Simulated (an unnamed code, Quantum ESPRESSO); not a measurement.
# KBr (Pm-3m): converging a phonon run, part 2 of 5

Wanted: convergence of the phonon frequencies of KBr (Pm-3m).

Quantum ESPRESSO 7.5; DFT LDA, scalar-relativistic, plane waves, PseudoDojo norm-conserving pseudopotentials.

So far. Step 2 (A first look): A gap of 3.5 eV opens on this mesh, so the crystal is taken as an insulator; the start stands at -2.6 GPa. Step 4 (Self-consistent run for the response): The cell stands at -0.0060 GPa, close enough for phonons. The relaxed cell has a = 3.827 Å (conventional setting).

## 5. Linear response at Γ

At q = 0 one unit cell holds all displacements; symmetry groups them into irreducible representations that are solved one by one. The response to a field gives ε∞ and the Born charges, which polar modes need.

File ph.in:

```
phonons
 &inputph
    prefix='x',
    outdir='./tmp',
    fildyn='g.dyn',
    tr2_ph=1.0d-18,
    epsil=.true.,
 /
0.000000000 0.000000000 0.000000000
```

Run with:

```
OMP_NUM_THREADS=1 mpirun -n 4 ph.x -nk 4 -in ph.in > ph.out
```

The program printed:

```text
[banners, grids, parts of the stress and lines that vanish by symmetry left out]
[banner, memory and clock lines left out]
Program PHONON v.7.5

     ./tmp/x.save/

     IMPORTANT: XC functional enforced from input :
     Exchange-correlation= PW
                           (   1   4   0   0   0   0   0)
     Any further DFT definition will be discarded
     Please, verify this is what you really want

     G-vector sticks info

     Reading collected, re-writing distributed wavefunctions in ./tmp/

     Number and degeneracy of irreps per q-point
       N         xq(1)         xq(2)         xq(3)   N irreps
       1   0.000000000   0.000000000   0.000000000       2
        3   3

     Calculation of q =    0.0000000   0.0000000   0.0000000

     phonons

     bravais-lattice index     =            1
     lattice parameter (alat)  =       7.2326  a.u.
     unit-cell volume          =     378.3406 (a.u.)^3
     number of atoms/cell      =            2
     number of atomic types    =            2
     kinetic-energy cut-off    =      72.0000  Ry
     charge density cut-off    =     288.0000  Ry
     convergence threshold     =      1.0E-18
     beta                      =       0.7000
     number of iterations used =            4
     Exchange-correlation= PW
                           (   1   4   0   0   0   0   0)

     celldm(1)=    7.23260  celldm(2)=    0.00000  celldm(3)=    0.00000
     celldm(4)=    0.00000  celldm(5)=    0.00000  celldm(6)=    0.00000

     crystal axes: (cart. coord. in units of alat)
               a(1) = (  1.0000  0.0000  0.0000 )
               a(2) = (  0.0000  1.0000  0.0000 )
               a(3) = (  0.0000  0.0000  1.0000 )

     reciprocal axes: (cart. coord. in units 2 pi/alat)
               b(1) = (  1.0000  0.0000  0.0000 )
               b(2) = (  0.0000  1.0000  0.0000 )
               b(3) = (  0.0000  0.0000  1.0000 )

     Atoms inside the unit cell:

     Cartesian axes

     site n.  atom      mass           positions (alat units)
        1  K      39.0983   tau(    1) = (    0.00000    0.00000    0.00000  )
        2  Br     79.9040   tau(    2) = (    0.50000    0.50000    0.50000  )

     Computing dynamical matrix for
                    q = (   0.0000000   0.0000000   0.0000000 )

     49 Sym.Ops. (with q -> -q+G )

     G cutoff =  381.6114  (  31343 G-vectors)     FFT grid: ( 40, 40, 40)
     number of k points=    20
                       cart. coord. in units 2pi/alat
        k(    1) = (   0.0000000   0.0000000   0.0000000), wk =   0.0092593
        k(    2) = (   0.0000000   0.0000000   0.1666667), wk =   0.0555556
        k(    3) = (   0.0000000   0.0000000   0.3333333), wk =   0.0555556
        [... further k-points left out ...]

     PseudoPot. # 1 for K  read from file:
     ./pseudo/K.upf
     Pseudo is Norm-conserving + core correction, Zval =  9.0
     Using radial grid of 2170 points,  6 beta functions with:
                l(1) =   0
                l(2) =   0
                l(3) =   1
                l(4) =   1
                l(5) =   2
                l(6) =   2

     PseudoPot. # 2 for Br read from file:
     ./pseudo/Br.upf
     Pseudo is Norm-conserving + core correction, Zval =  7.0
     Using radial grid of 1084 points,  6 beta functions with:
                l(1) =   0
                l(2) =   0
                l(3) =   1
                l(4) =   1
                l(5) =   2
                l(6) =   2

     Mode symmetry, O_h (m-3m)  point group:

     Electric field:
     Dielectric constant
     Born effective charges as d Force / d E

     Atomic displacements:
     There are    2 irreducible representations

     Representation     1      3 modes -  To be done

     Representation     2      3 modes -  To be done

     Alpha used in Ewald sum =   2.8000

     Electric Fields Calculation

      thresh= 1.000E-02 alpha_mix =  0.700 |ddv_scf|^2 =  1.797E-07

      thresh= 4.239E-05 alpha_mix =  0.700 |ddv_scf|^2 =  1.580E-08

      thresh= 1.257E-05 alpha_mix =  0.700 |ddv_scf|^2 =  1.036E-10

      thresh= 1.018E-06 alpha_mix =  0.700 |ddv_scf|^2 =  1.457E-11

      thresh= 3.817E-07 alpha_mix =  0.700 |ddv_scf|^2 =  2.950E-13

      thresh= 5.431E-08 alpha_mix =  0.700 |ddv_scf|^2 =  1.310E-15

      thresh= 3.619E-09 alpha_mix =  0.700 |ddv_scf|^2 =  7.923E-17

      thresh= 8.901E-10 alpha_mix =  0.700 |ddv_scf|^2 =  5.265E-20

     End of electric fields calculation

          Dielectric constant in cartesian axis

          (       3.152470136       0.000000000       0.000000000 )
          (       0.000000000       3.152470136       0.000000000 )
          (       0.000000000       0.000000000       3.152470136 )

          Effective charges (d Force / dE) in cartesian axis without acoustic sum rule applied (asr)

           atom    1  K     Mean Z*:        1.19415
      Ex  (        1.19415        0.00000        0.00000 )
      Ey  (        0.00000        1.19415        0.00000 )
      Ez  (        0.00000        0.00000        1.19415 )
           atom    2  Br    Mean Z*:       -1.20386
      Ex  (       -1.20386        0.00000        0.00000 )
      Ey  (        0.00000       -1.20386        0.00000 )
      Ez  (        0.00000        0.00000       -1.20386 )

          Effective charges Sum: Mean:       -0.00971
             -0.00971        0.00000        0.00000
              0.00000       -0.00971        0.00000
              0.00000        0.00000       -0.00971

          Effective charges (d Force / dE) in cartesian axis with asr applied:
           atom    1  K     Mean Z*:        1.19900
      E*x (        1.19900        0.00000        0.00000 )
      E*y (        0.00000        1.19900        0.00000 )
      E*z (        0.00000        0.00000        1.19900 )
           atom    2  Br    Mean Z*:       -1.19900
      E*x (       -1.19900        0.00000        0.00000 )
      E*y (        0.00000       -1.19900        0.00000 )
      E*z (        0.00000        0.00000       -1.19900 )

     Representation #   1 modes #   1   2   3

     Self-consistent Calculation

      thresh= 1.000E-02 alpha_mix =  0.700 |ddv_scf|^2 =  2.109E-07

      thresh= 4.593E-05 alpha_mix =  0.700 |ddv_scf|^2 =  2.624E-08

      thresh= 1.620E-05 alpha_mix =  0.700 |ddv_scf|^2 =  3.445E-10

      thresh= 1.856E-06 alpha_mix =  0.700 |ddv_scf|^2 =  2.036E-11

      thresh= 4.512E-07 alpha_mix =  0.700 |ddv_scf|^2 =  5.121E-13

      thresh= 7.156E-08 alpha_mix =  0.700 |ddv_scf|^2 =  6.116E-16

[...]
End of self-consistent calculation

     Convergence has been achieved

     Representation #   2 modes #   4   5   6

     Self-consistent Calculation

[...]
thresh= 9.135E-05 alpha_mix =  0.700 |ddv_scf|^2 =  1.583E-07

      thresh= 3.979E-05 alpha_mix =  0.700 |ddv_scf|^2 =  9.884E-10

      thresh= 3.144E-06 alpha_mix =  0.700 |ddv_scf|^2 =  2.633E-11

      thresh= 5.132E-07 alpha_mix =  0.700 |ddv_scf|^2 =  6.786E-13

      thresh= 8.238E-08 alpha_mix =  0.700 |ddv_scf|^2 =  1.746E-15

      thresh= 4.179E-09 alpha_mix =  0.700 |ddv_scf|^2 =  5.593E-17

      thresh= 7.479E-10 alpha_mix =  0.700 |ddv_scf|^2 =  2.963E-20

     End of self-consistent calculation

     Convergence has been achieved

     Number of q in the star =    1
     List of q in the star:
          1   0.000000000   0.000000000   0.000000000

          Dielectric constant in cartesian axis

          (       3.152470136       0.000000000       0.000000000 )
          (       0.000000000       3.152470136       0.000000000 )
          (       0.000000000       0.000000000       3.152470136 )

          Effective charges (d Force / dE) in cartesian axis without acoustic sum rule applied (asr)

           atom    1  K     Mean Z*:        1.19415
      Ex  (        1.19415        0.00000        0.00000 )
      Ey  (        0.00000        1.19415        0.00000 )
      Ez  (        0.00000        0.00000        1.19415 )
           atom    2  Br    Mean Z*:       -1.20386
      Ex  (       -1.20386        0.00000        0.00000 )
      Ey  (        0.00000       -1.20386        0.00000 )
      Ez  (        0.00000        0.00000       -1.20386 )

          Effective charges Sum: Mean:       -0.00971
             -0.00971        0.00000        0.00000
              0.00000       -0.00971        0.00000
              0.00000        0.00000       -0.00971

          Effective charges (d Force / dE) in cartesian axis with asr applied:
           atom    1  K     Mean Z*:        1.19900
      E*x (        1.19900        0.00000        0.00000 )
      E*y (        0.00000        1.19900        0.00000 )
      E*z (        0.00000        0.00000        1.19900 )
           atom    2  Br    Mean Z*:       -1.19900
      E*x (       -1.19900        0.00000        0.00000 )
      E*y (        0.00000       -1.19900        0.00000 )
      E*z (        0.00000        0.00000       -1.19900 )

     Diagonalizing the dynamical matrix

     q = (    0.000000000   0.000000000   0.000000000 )

 **************************************************************************
     freq (    1) =      -0.023714 [THz] =      -0.791003 [cm-1]
     freq (    2) =      -0.023714 [THz] =      -0.791003 [cm-1]
     freq (    3) =      -0.023714 [THz] =      -0.791003 [cm-1]
     freq (    4) =       3.180880 [THz] =     106.102724 [cm-1]
     freq (    5) =       3.180880 [THz] =     106.102724 [cm-1]
     freq (    6) =       3.180880 [THz] =     106.102724 [cm-1]
 **************************************************************************

     Mode symmetry, O_h (m-3m)  point group:

     freq (   1-   3) =         -0.8  [cm-1]   --> T_1u G_15  G_4- I
     freq (   4-   6) =        106.1  [cm-1]   --> T_1u G_15  G_4- I
```

Read from the output:

| Item | Value |
| --- | --- |
| miss of the charge sum rule | 0.009710 e |
| largest acoustic frequency at the zone centre before the sum rule | -0.79 cm⁻¹ |
| highest optical zone-centre mode (no LO-TO term) | 106.1 cm⁻¹ |
| lowest optical zone-centre mode | 106.1 cm⁻¹ |
| mean high-frequency dielectric constant | 3.152 |
| largest Born charge in size (third of the trace) | 1.204 e |

Born charge (rows field, columns displacement), before the sum rule (e), principal values of the symmetric part by kind of site:

```tsv
atom	atoms with these values	low	middle	high	mean
K1	1	1.19	1.19	1.19	1.19
Br2	1	-1.20	-1.20	-1.20	-1.20
```

In full for Br2:

```
-1.20  0.00  0.00
 0.00 -1.20  0.00
 0.00  0.00 -1.20
```

High-frequency dielectric tensor:

```
3.15 0.00 0.00
0.00 3.15 0.00
0.00 0.00 3.15
```

The acoustic modes at Γ come out as far as 0.8 cm⁻¹ from zero, where they should vanish, a small numerical error; the Born charges miss their sum rule by 0.0097 e, which is good.

## 6. Modes with the sum rule

A rigid shift of the crystal must cost nothing, but grids and finite bases break this; the acoustic sum rule is imposed before the matrix is diagonalised again. With Born charges the intensities follow, and the static dielectric tensor.

File dynmat.in:

```
 &input
    fildyn='g.dyn',
    asr='simple',
    fileig='dynmat.eig',
    lperm=.true.,
 /
```

Run with:

```
dynmat.x -in dynmat.in > dynmat.out
```

The program printed:

```text
[banner, memory and clock lines left out]
Program DYNMAT v.7.5

     Reading Dynamical Matrix from file g.dyn
     ...Force constants read
     ...epsilon and Z* read
     A direction for q was not specified:TO-LO splitting will be absent

     Polarizability (A^3 units)
     multiply by 0.582245 for Clausius-Mossotti correction
         9.603148    0.000000    0.000000
         0.000000    9.603148    0.000000
         0.000000    0.000000    9.603148

     IR activities are in (D/A)^2/amu units

# mode   [cm-1]    [THz]      IR
    1     -0.00   -0.0000    0.0000
    2     -0.00   -0.0000    0.0000
    3      0.00    0.0000    0.0000
    4    106.11    3.1810    1.2634
    5    106.11    3.1810    1.2634
    6    106.11    3.1810    1.2634

Electronic dielectric permittivity tensor (relative, adimensional)
         3.152470    0.000000    0.000000
         0.000000    3.152470    0.000000
         0.000000    0.000000    3.152470

 ... with zone-center polar mode contributions
         7.421349    0.000000   -0.000000
         0.000000    7.421349    0.000000
        -0.000000    0.000000    7.421349
```

Read from the output:

| Quantity | Value |
| --- | --- |
| mean static dielectric constant | 7.421 |

Unit eigenvectors of the mass-weighted matrix after the sum rule; no LO-TO term. Modes at Γ, with each element's share of the kinetic energy:

```tsv
mode	frequency (cm⁻¹)	symmetry	K %	Br %
1	0.0	acoustic	33	67
2	0.0	acoustic	33	67
3	0.0	acoustic	33	67
4	106.1	T1u	67	33
5	106.1	T1u	67	33
6	106.1	T1u	67	33
```

Displacements in mode 4 (106.1 cm⁻¹), the largest set to 1:
```
K1   0.00  0.00  1.00
Br2  0.00  0.00 -0.49
```

Degenerate modes summed, no LO-TO term. Lines of the infrared spectrum (strongest = 100):

```tsv
position (cm⁻¹)	lines merged	label	IR intensity, relative
106	3	T1u	100
```

Static dielectric tensor (ions relaxed, fixed cell):

```
7.42 0.00 0.00
0.00 7.42 0.00
0.00 0.00 7.42
```

The rule moves no optical mode by more than 0.1 cm⁻¹.

## 7. Modes along a direction of q (1 0 0)

A longitudinal polar mode sets up a macroscopic field that stiffens it; the term hangs on the direction from which q goes to zero.

File dynmat.in:

```
 &input
    fildyn='g.dyn',
    asr='simple',
    fileig='dynmat.eig',
    q(1)=1.0,
    q(2)=0.0,
    q(3)=0.0,
 /
```

Run with:

```
dynmat.x -in dynmat.in > dynmat.out
```

The program printed:

```text
[banner, memory and clock lines left out]
Program DYNMAT v.7.5

     Reading Dynamical Matrix from file g.dyn
     ...Force constants read
     ...epsilon and Z* read

     Polarizability (A^3 units)
     multiply by 0.582245 for Clausius-Mossotti correction
         9.603148    0.000000    0.000000
         0.000000    9.603148    0.000000
         0.000000    0.000000    9.603148

     IR activities are in (D/A)^2/amu units

# mode   [cm-1]    [THz]      IR
    1     -0.00   -0.0000    0.0000
    2     -0.00   -0.0000    0.0000
    3     -0.00   -0.0000    0.0000
    4    106.11    3.1810    1.2634
    5    106.11    3.1810    1.2634
    6    162.80    4.8807    1.2634
```

Numbers from this step:

```yaml
highest_mode_moved_by_the_lo_to_term: 162.8 cm⁻¹
```

Zone-centre frequencies as printed; negative means imaginary. Modes:

```tsv
mode	frequency (cm⁻¹)
1	0
2	0
3	0
4	106.1
5	106.1
6	162.8
```

The field moves one mode, from 106 to 163 cm⁻¹; the others stay.

## 8. Ground state, cutoff 25 Ry

Energy, stress and frequencies converge at unlike rates, so the cutoff is scanned on the frequencies themselves.

File scf.in:

```
 &control
    calculation='scf',
    prefix='x',
    outdir='./tmp',
    pseudo_dir='./pseudo',
    tprnfor=.true.,
    tstress=.true.,
 /
 &system
    ibrav=1,
    celldm(1)=7.23259792,
    nat=2,
    ntyp=2,
    ecutwfc=25.0,
    occupations='fixed',
    nbnd=10,
 /
 &electrons
    conv_thr=1.0d-12,
    mixing_beta=0.7,
    electron_maxstep=100,
 /
ATOMIC_SPECIES
 K      39.0983  K.upf
 Br     79.9040  Br.upf
ATOMIC_POSITIONS crystal
 K      0.000000000   0.000000000   0.000000000
 Br     0.500000000   0.500000000   0.500000000
K_POINTS automatic
 6 6 6 0 0 0
```

Run with:

```
OMP_NUM_THREADS=1 mpirun -n 4 pw.x -nk 4 -in scf.in > scf.out
```

The program printed:

```text
[banners, grids, parts of the stress and lines that vanish by symmetry left out]
[banner, memory and clock lines left out]
Program PWSCF v.7.5

[...]
kinetic-energy cutoff     =      25.0000  Ry
     charge density cutoff     =     100.0000  Ry
     scf convergence threshold =      1.0E-12
[...]
Exchange-correlation= SLA  PW   NOGX NOGC
                           (   1   4   0   0   0   0   0)
[...]
48 Sym. Ops., with inversion, found
[...]
number of k points=    20
[...]
End of self-consistent calculation
[...]
highest occupied, lowest unoccupied level (ev):     3.5665    7.7649
!    total energy              =     -91.44949880 Ry
[...]
convergence has been achieved in   9 iterations
[...]
atom    1 type  1   force =     0.00000000    0.00000000    0.00000000
     atom    2 type  2   force =     0.00000000    0.00000000    0.00000000
     Total force =     0.000000     Total SCF correction =     0.000000
[...]
total   stress  (Ry/bohr**3)                   (kbar)     P=     -196.52
[...]
XML data file, charge density, pseudopotentials, collected wavefunctions
```

## 9. Zone-centre response, cutoff 25 Ry

It starts from a fresh copy of the ground state of step 8.

Edit ph.in of step 5 so:

```diff
@@ -4,3 +4,3 @@
     outdir='./tmp',
-    fildyn='g.dyn',
+    fildyn='s.dyn',
     tr2_ph=1.0d-18,
```

Run with:

```
OMP_NUM_THREADS=1 mpirun -n 4 ph.x -nk 4 -in ph.in > ph.out
```

The program printed:

```text
[banners, grids, parts of the stress and lines that vanish by symmetry left out]
[banner, memory and clock lines left out]
Program PHONON v.7.5

[...]
Exchange-correlation= PW
                           (   1   4   0   0   0   0   0)
[...]
kinetic-energy cut-off    =      25.0000  Ry
     charge density cut-off    =     100.0000  Ry
     convergence threshold     =      1.0E-18
[...]
Exchange-correlation= PW
                           (   1   4   0   0   0   0   0)
[...]
q = (   0.0000000   0.0000000   0.0000000 )
     49 Sym.Ops. (with q -> -q+G )
     G cutoff =  132.5040  (   6403 G-vectors)     FFT grid: ( 24, 24, 24)
     number of k points=    20
[...]
Mode symmetry, O_h (m-3m)  point group:
[...]
Dielectric constant
[...]
End of electric fields calculation
          Dielectric constant in cartesian axis
          (       3.085629523       0.000000000       0.000000000 )
[...]
Ey  (        0.00000        1.23369        0.00000 )
      Ez  (        0.00000        0.00000        1.23369 )
           atom    2  Br    Mean Z*:       -1.18436
      Ex  (       -1.18436        0.00000        0.00000 )
      Ey  (        0.00000       -1.18436        0.00000 )
      Ez  (        0.00000        0.00000       -1.18436 )
          Effective charges Sum: Mean:        0.04933
[...]
Effective charges (d Force / dE) in cartesian axis with asr applied:
           atom    1  K     Mean Z*:        1.20903
[...]
atom    2  Br    Mean Z*:       -1.20903
[...]
q = (    0.000000000   0.000000000   0.000000000 )
[...]
freq (    1) =       0.123097 [THz] =       4.106075 [cm-1]
     freq (    2) =       0.123097 [THz] =       4.106075 [cm-1]
     freq (    3) =       0.123097 [THz] =       4.106075 [cm-1]
     freq (    4) =       3.375932 [THz] =     112.608975 [cm-1]
     freq (    5) =       3.375932 [THz] =     112.608975 [cm-1]
     freq (    6) =       3.375932 [THz] =     112.608975 [cm-1]
[...]
Mode symmetry, O_h (m-3m)  point group:
     freq (   1-   3) =          4.1  [cm-1]   --> T_1u G_15  G_4- I
     freq (   4-   6) =        112.6  [cm-1]   --> T_1u G_15  G_4- I
```

## 10. Ground state, cutoff 36 Ry

Edit scf.in of step 8 so:

```diff
@@ -13,3 +13,3 @@
     ntyp=2,
-    ecutwfc=25.0,
+    ecutwfc=36.0,
     occupations='fixed',
```

Run with:

```
OMP_NUM_THREADS=1 mpirun -n 4 pw.x -nk 4 -in scf.in > scf.out
```

The program printed:

```text
[banners, grids, parts of the stress and lines that vanish by symmetry left out]
[banner, memory and clock lines left out]
Program PWSCF v.7.5

[...]
kinetic-energy cutoff     =      36.0000  Ry
     charge density cutoff     =     144.0000  Ry
     scf convergence threshold =      1.0E-12
[...]
Exchange-correlation= SLA  PW   NOGX NOGC
                           (   1   4   0   0   0   0   0)
[...]
48 Sym. Ops., with inversion, found
[...]
number of k points=    20
[...]
End of self-consistent calculation
[...]
highest occupied, lowest unoccupied level (ev):     3.5296    7.5923
!    total energy              =     -91.61884629 Ry
[...]
convergence has been achieved in  10 iterations
[...]
atom    1 type  1   force =     0.00000000    0.00000000    0.00000000
     atom    2 type  2   force =     0.00000000    0.00000000    0.00000000
     Total force =     0.000000     Total SCF correction =     0.000000
[...]
total   stress  (Ry/bohr**3)                   (kbar)     P=      -60.17
[...]
XML data file, charge density, pseudopotentials, collected wavefunctions
```

[end of part 2 of 5]

[Host names and launcher messages were left out of these logs when they were recorded.]

[Logs are printed without paths, hosts, clocks, repeated set-up lines and the standing remarks that a program may print on its own settings, such as how far it seeks lower states.]

[Hosts, paths, dates, database ids (printed as entryN), source tags and the programs' standing remarks are cut or masked in the printed files.]
